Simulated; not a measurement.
**Collinear magnetic orders of EuCoGe3**

Does EuCoGe3 prefer parallel or opposed moments?

Method: PBEsol with U = 6 eV on Eu f; plane-wave spin-polarised DFT, collinear, default PAW files, self-consistent single point.

This is a report of a sequence of runs, with most program output left out.

In doubt: couplings from runs with rigid moments are approximate, which bears on exchange couplings and what follows from them.

## (1) Starting point

The structure is tetragonal, space group I4mm (No. 107). Conventional cell: a = 4.289 Å, b = 4.289 Å, c = 9.859 Å, α = 90.00°, β = 90.00°, γ = 90.00°. Nearest to Eu lie 12 Ge at 3.11 to 3.29 Å and 5 Co at 3.35 to 3.42 Å. Co has 5 Ge at 2.27 to 2.33 Å and 5 Eu at 3.35 to 3.42 Å nearest. Nearest to Ge lie 1 Co at 2.27 Å and 4 Ge at 2.76 Å and 4 Eu at 3.11 Å. Nearest to Ge lie 2 Co at 2.33 Å and 6 Ge at 2.76 to 3.03 Å and 4 Eu at 3.24 to 3.29 Å. Farther neighbours are not listed.

## (2) Start 1: ferro ++

The first start has every moment pointing the same way.

Contents of input.yaml:

```yaml
crystal:
  lattice:
    - [-2.1443181821, 2.1443181821, 4.9292683347]
    - [2.1443181821, -2.1443181821, 4.9292683347]
    - [2.1443181821, 2.1443181821, -4.9292683347]
  atoms:
    - { symbol: Eu, position: [0.99712673, 0.99712673, 0.0], spin: 7.0 }
    - { symbol: Co, position: [0.65732027, 0.65732027, 0.0], spin: 2.0 }
    - { symbol: Ge, position: [0.42741127, 0.42741127, 0.0] }
    - { symbol: Ge, position: [0.75062285, 0.25062285, 0.5] }
    - { symbol: Ge, position: [0.25062285, 0.75062285, 0.5] }
magnetization:
  spin_polarized: true
kpoints:
  mp_grid: { grid: [14, 14, 14] }
hamiltonian:
  xc: pbesol
  hubbard:
    sites: [{ species: Eu, l: f, u_eff: 6.0 }]
    projectors: ortho-atomic
scf:
  occupations: { method: fermi_dirac, width: 0.1 }
  lower_state_search: "off"
checkpoint:
  write: ground.run
  compress: false
  write_wavefunctions: false
  write_every: 100000
```

Run with:

```bash
$ dft run input.yaml --threads 4 --pin off --max-ram 8192MiB --backend cpu --events-out ev --progress --plain --runs-dir out
```

Wall time 2.6 min (4 threads of Arm Neoverse V1, shared host); peak memory 1.9 GiB.

Site moment by atom:

| atom | site moment (μB) |
| --- | --- |
| Eu1 | 6.85 |
| Co2 | -0.07 |
| Ge3 | -0.01 |
| Ge4 | -0.01 |
| Ge5 | -0.01 |

The run ends ferromagnetic, with moments up to 6.85 μB; some typed moments fell under 0.15 μB.

## (3) Order 2, typed as ferri +−

Opposed moments come next; the k mesh has the same density, so that energies compare.

Changes to input.yaml since step 2:

```diff
@@ -7,3 +7,3 @@
     - { symbol: Eu, position: [0.99712673, 0.99712673, 0.0], spin: 7.0 }
-    - { symbol: Co, position: [0.65732027, 0.65732027, 0.0], spin: 2.0 }
+    - { symbol: Co, position: [0.65732027, 0.65732027, 0.0], spin: -2.0 }
     - { symbol: Ge, position: [0.42741127, 0.42741127, 0.0] }
@@ -28 +28,6 @@
   write_every: 100000
+output:
+  write_density: true
+  write_potential: true
+  elf: true
+  volumetric_format: npy
```

Wall time 2.8 min (4 threads); peak memory 1.9 GiB.

Site moment by atom:

| atom | site moment (μB) |
| --- | --- |
| Eu1 | 6.85 |
| Co2 | -0.07 |
| Ge3 | -0.01 |
| Ge4 | -0.01 |
| Ge5 | -0.01 |

The run ends ferromagnetic, with moments up to 6.85 μB; some typed moments fell under 0.15 μB.

Spin density in the ac plane of the conventional cell at fractional y = 0.000, with atoms of Eu and Co and Ge within 0.2 Å of it.

Ten even steps from '0' (0 e/Å³) to '9' (13 e/Å³), each cell a mean:
```
73000000000015
10000000000000
00000000000000
00000000000000
00000000000000
00000000000000
00000000000000
00000000000000
00000000000000
00000000000000
00000000000000
00000000000000
00000000000000
00000000000000
00000000000000
00000000000000
00000000000000
00000000000000
00000000000000
00000000000000
00000000000000
00000000000000
21000000000001
94000000000027
```
Columns run along a (4.3 Å), rows up along c (9.9 Å), edges of the conventional cell, whose origin can differ from the input's. Atoms in or near the plane, at fractional coordinates: Eu at (0.00, 0.00), Co at (0.00, 0.66), Ge at (0.00, 0.43), Ge at (0.50, 0.75), Ge at (0.50, 0.25).

Valence density in the ac plane of the conventional cell at fractional y = 0.000, with atoms of Eu and Co and Ge within 0.2 Å of it. It is the smooth field of the valence electrons, not physical close to the nuclei.

Ten steps, logarithmic in the rise over the least value, from '_' (0 e/Å³) to '@' (41 e/Å³), each cell a mean:
```
##**==::____________..--++**
====::..______________..--==
....____________________....
__________........__________
________..::==++--....______
........::==%%@@##--........
++--::..::==##%%**::....::==
@@##--......::--::....::++%%
@@##--..______..____..::++%%
++==::________________..::==
......__________________....
::....__________________..::
##++::..______________..--**
@@##--..______________..++%%
##++::..______________..--**
::......__..........__....::
________..::==++--....______
________..==%%@@##--..______
________..==##%%**::..______
__________..::--::..________
______________..____________
::::..__________________..::
++==--..______________::--++
##**==::____________..--++##
```
Columns run along a (4.3 Å), rows up along c (9.9 Å), edges of the conventional cell, whose origin can differ from the input's. Atoms in or near the plane, at fractional coordinates: Eu at (0.00, 0.00), Co at (0.00, 0.66), Ge at (0.00, 0.43), Ge at (0.50, 0.75), Ge at (0.50, 0.25).

ELF in the ac plane of the conventional cell at fractional y = 0.000, with atoms of Eu and Co and Ge within 0.2 Å of it. It is the smooth field of the valence electrons, not physical close to the nuclei.

Ten even steps from '_' (0.03) to '@' (0.91), each cell a mean:
```
--**%%++..__....____::##%%++
####**::__..----::....==####
==--::..::==++++++--....::==
......::==++========--......
::::--====--::..::======::::
..::--====::______--====::..
==::::====::____..====--::--
@@##::::++==----==++==::==%%
@@##::..==++++++++++--..==@@
==--..::------------::..::--
----------::......::--------
====++++==::____..--==++++==
..::==++==--....::==++==--..
____--==++==----====++==..__
__..--++++++++++++++++==::..
----==++++++====++++++++==--
==========--::..::--========
::::::----..______::----::::
....::----::____..------....
____..--====------==--::..__
....__..--==++++====::..__..
**++--....::------..__..==++
##%%##--____....____..++####
..**%%++..__________--####--
```
Columns run along a (4.3 Å), rows up along c (9.9 Å), edges of the conventional cell, whose origin can differ from the input's. Atoms in or near the plane, at fractional coordinates: Eu at (0.00, 0.00), Co at (0.00, 0.66), Ge at (0.00, 0.43), Ge at (0.50, 0.75), Ge at (0.50, 0.25).

## (4) Start 3: antiferro q=(0,1/2,0) +−−+

Wavevectors q are in fractions of the reciprocal vectors of the first cell as typed.

The cell is doubled to 10 atoms to hold this order.

input.yaml, the sections that differ from step 3:

```yaml
crystal:
  lattice:
    - [-2.1443181821, 2.1443181821, 4.9292683347]
    - [4.2886363642, -4.2886363642, 9.8585366694]
    - [2.1443181821, 2.1443181821, -4.9292683347]
  atoms:
    - { symbol: Eu, position: [0.99712673, 0.498563365, 0.0], spin: 7.0 }
    - { symbol: Eu, position: [0.99712673, 0.998563365, 0.0], spin: -7.0 }
    - { symbol: Co, position: [0.65732027, 0.328660135, 0.0], spin: -2.0 }
    - { symbol: Co, position: [0.65732027, 0.828660135, 0.0], spin: 2.0 }
    - { symbol: Ge, position: [0.42741127, 0.213705635, 0.0] }
    - { symbol: Ge, position: [0.42741127, 0.713705635, 0.0] }
    - { symbol: Ge, position: [0.75062285, 0.125311425, 0.5] }
    - { symbol: Ge, position: [0.75062285, 0.625311425, 0.5] }
    - { symbol: Ge, position: [0.25062285, 0.375311425, 0.5] }
    - { symbol: Ge, position: [0.25062285, 0.875311425, 0.5] }
kpoints:
  mp_grid: { grid: [14, 7, 14] }
# magnetization, hamiltonian, scf, checkpoint: as in step 3
# output: removed
```

Run time: 8.3 min. Hardware: 4 threads; peak memory 7.2 GiB.

Residual by cycle:

cycle, log10 residual and a bar from the least value:
```
        1        1.6 ##############################
        2        1.2 ###########################
        3        0.9 ########################
        4        0.1 ##################
        5        0.2 ###################
        6       -0.3 ###############
        7       -0.4 ###############
        8       -1.7 #####
        9       -1.6 #####
       10       -2.4 
       11        0.6 ######################
       12       -2.2 #
```

The run was cut off at its time limit.

After 12 cycles the residual stands at 0.0064.

## (5) Start 4: antiferro q=(0,1/2,0) +−+−

This order needs a doubled cell of 10 atoms.

Changes to input.yaml since step 4:

```diff
@@ -8,4 +8,4 @@
     - { symbol: Eu, position: [0.99712673, 0.998563365, 0.0], spin: -7.0 }
-    - { symbol: Co, position: [0.65732027, 0.328660135, 0.0], spin: -2.0 }
-    - { symbol: Co, position: [0.65732027, 0.828660135, 0.0], spin: 2.0 }
+    - { symbol: Co, position: [0.65732027, 0.328660135, 0.0], spin: 2.0 }
+    - { symbol: Co, position: [0.65732027, 0.828660135, 0.0], spin: -2.0 }
     - { symbol: Ge, position: [0.42741127, 0.213705635, 0.0] }
```

The job ended after 8.3 min (4 threads; peak memory 7.2 GiB).

Residual by cycle:

cycle, log10 residual and a bar from the least value:
```
        1        1.6 ##############################
        2        1.2 ###########################
        3        0.9 ########################
        4        0.1 ##################
        5        0.2 ###################
        6       -0.3 ###############
        7       -0.3 ###############
        8       -1.7 #####
        9       -1.6 #####
       10       -2.4 
       11        0.6 ######################
       12       -2.2 #
```

The run was cut off at its time limit.

After 12 cycles the residual stands at 0.0059.

## (6) Run 5 (antiferro q=(1/2,1/2,1/2) +−−+)

The density is converged from the given moments; the state reached depends on that start.

This order needs a doubled cell of 10 atoms.

input.yaml, the sections that differ from step 5:

```yaml
crystal:
  lattice:
    - [-4.2886363642, 4.2886363642, 9.8585366694]
    - [0.0, 0.0, 9.8585366694]
    - [0.0, 4.2886363642, 0.0]
  atoms:
    - { symbol: Eu, position: [0.0, 0.99712673, 0.0], spin: 7.0 }
    - { symbol: Eu, position: [0.5, 0.99712673, 0.0], spin: -7.0 }
    - { symbol: Co, position: [0.0, 0.65732027, 0.0], spin: -2.0 }
    - { symbol: Co, position: [0.5, 0.65732027, 0.0], spin: 2.0 }
    - { symbol: Ge, position: [0.0, 0.42741127, 0.0] }
    - { symbol: Ge, position: [0.5, 0.42741127, 0.0] }
    - { symbol: Ge, position: [0.0, 0.25062285, 0.5] }
    - { symbol: Ge, position: [0.5, 0.25062285, 0.5] }
    - { symbol: Ge, position: [0.5, 0.75062285, 0.5] }
    - { symbol: Ge, position: [0.0, 0.75062285, 0.5] }
kpoints:
  mp_grid: { grid: [7, 14, 14] }
# magnetization, hamiltonian, scf, checkpoint: as in step 5
```

The job ended after 3.6 min (4 threads; peak memory 3.7 GiB).

The run ends antiferromagnetic, with moments up to 6.86 μB; some typed moments fell under 0.15 μB, 0.311 meV an atom below the first run in free energy.

## (7) Energies of the orders

Lowest of the starts tried; no proof of the ground state; magnetic atoms are those with over 0.25 μB in the lowest state with moments; «order kept» is no where a typed moment turned over or fell under 0.15 μB. Ranking, by row:

| typed order | final state | order kept | energy over the lowest (meV an atom) | energy (meV a magnetic atom) | largest moment (μB) | net moment (μB a cell) | atoms |
| --- | --- | --- | --- | --- | --- | --- | --- |
| antiferro q=(1/2,1/2,1/2) +--+ | antiferromagnetic | no | 0 | 0 | 6.856 | 0 | 10 |
| ferri +- | ferromagnetic | no | 0.311 | 1.554 | 6.853 | 6.934 | 5 |
| ferro ++ | ferromagnetic | no | 0.311 | 1.554 | 6.853 | 6.934 | 5 |

## (8) What came out

| Quantity | Value |
| --- | --- |
| lowest state found | antiferromagnetic (typed antiferro q=(1/2,1/2,1/2) +−−+) |
| largest site moment in that state | 6.86 μB |
| net moment a cell in that state | 0 μB |
| next state | ferromagnetic, 1.55 meV a magnetic atom higher |

**Reading.** Of the runs that finished, the antiferromagnetic state from the start «antiferro q=(1/2,1/2,1/2) +−−+» lies lowest, with moments up to 6.86 μB, 1.6 meV a magnetic atom below the next, a ferromagnetic state. The two lowest states lie so close that the mesh, the functional or spin–orbit coupling could swap them. A coupling run on the lowest state with moments reads a negative rotation (-3.3 meV a cell at q = (0.43, 0.00, 0.00) of its cell, a point of a coarse mesh), so another order, collinear or not, may lie lower; for orders in the ranking the self-consistent energies outweigh this reading. Not in the ranking, since the run did not finish: «antiferro q=(0,1/2,0) +−−+» and «antiferro q=(0,1/2,0) +−+−».

Caveats: Only free energies at a smearing of 0.1 eV are compared; with states at the Fermi level the differences shift at zero width. Only 2 distinct end states were reached, which is no proof of the ground state: further patterns and wavevectors are not in the ranking. The cell is a computed entry of a database, at its computed volume; whether it is the phase that this substance takes at low temperature was not checked, so the results belong to this structure alone. The program's own search for lower states was off in the run that this rests on. The 4f shell is half filled, so it carries no orbital moment to first order.

[Logs and program files are shortened in this print: banners, set-up blocks, solver, clock and traceback lines can be left out without a mark of their own.]

[Logs are printed without paths, hosts, clocks, repeated set-up lines and the standing remarks that a program may print on its own settings, such as how far it seeks lower states.]

[Hosts, paths, dates, database ids (printed as entryN), source tags and the programs' standing remarks are cut or masked in the printed files.]

[Where a cell is said to come from a database of computed structures, the database is the Materials Project.]
